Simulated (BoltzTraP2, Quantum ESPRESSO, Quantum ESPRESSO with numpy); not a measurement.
# Calculated records

```
! title: Band extrema and thermoelectric coefficients of AlN
! method: DFT LDA, scalar-relativistic, plane waves, PseudoDojo norm-conserving pseudopotentials
! program: Quantum ESPRESSO 7.5 and Quantum ESPRESSO with numpy post-processing
! settings of one run: cutoff 84 Ry, 9×9×6 k-mesh, fixed occupations, 18 bands
! cost: 5 runs, 85 s in all on 8 MPI ranks of AMD EPYC 7R43, shared host (the runs of this entry)
! notes: The database entry behind the starting cell differs from later determinations by our own check (inner coordinate u about 0.002 short). Semilocal functionals usually give gaps that are too small, and light masses that are too light along with them.
! gap: 4.256 eV, direct
! valence-band maximum: Γ
! conduction-band minimum: Γ
! electron masses (mₑ): 0.304, 0.311, 0.311
! hole masses (mₑ): 0.254, 5.26, 5.26
! Seebeck coefficient at 300 K, n-type 1e19 cm⁻³ (x, y, z): -162, -162, -162 µV/K
! Seebeck coefficient at 300 K, p-type 1e19 cm⁻³ (x, y, z): 394, 394, 348 µV/K
CELL_PARAMETERS angstrom
3.11300 0.00000 0.00000
-1.55650 2.69594 0.00000
0.00000 0.00000 4.98100
ATOMIC_POSITIONS crystal
Al 0.33333 0.66667 0.00000
Al 0.66667 0.33333 0.50000
N 0.33333 0.66667 0.38000
N 0.66667 0.33333 0.88000
```

[Launcher and loader lines and one remark on files are left out of these logs.]

[Logs are printed without paths, hosts, clocks, repeated set-up lines and the standing remarks that a program may print on its own settings, such as how far it seeks lower states.]

[Hosts, paths, dates, database ids (printed as entryN), source tags and the programs' standing remarks are cut or masked in the printed files.]
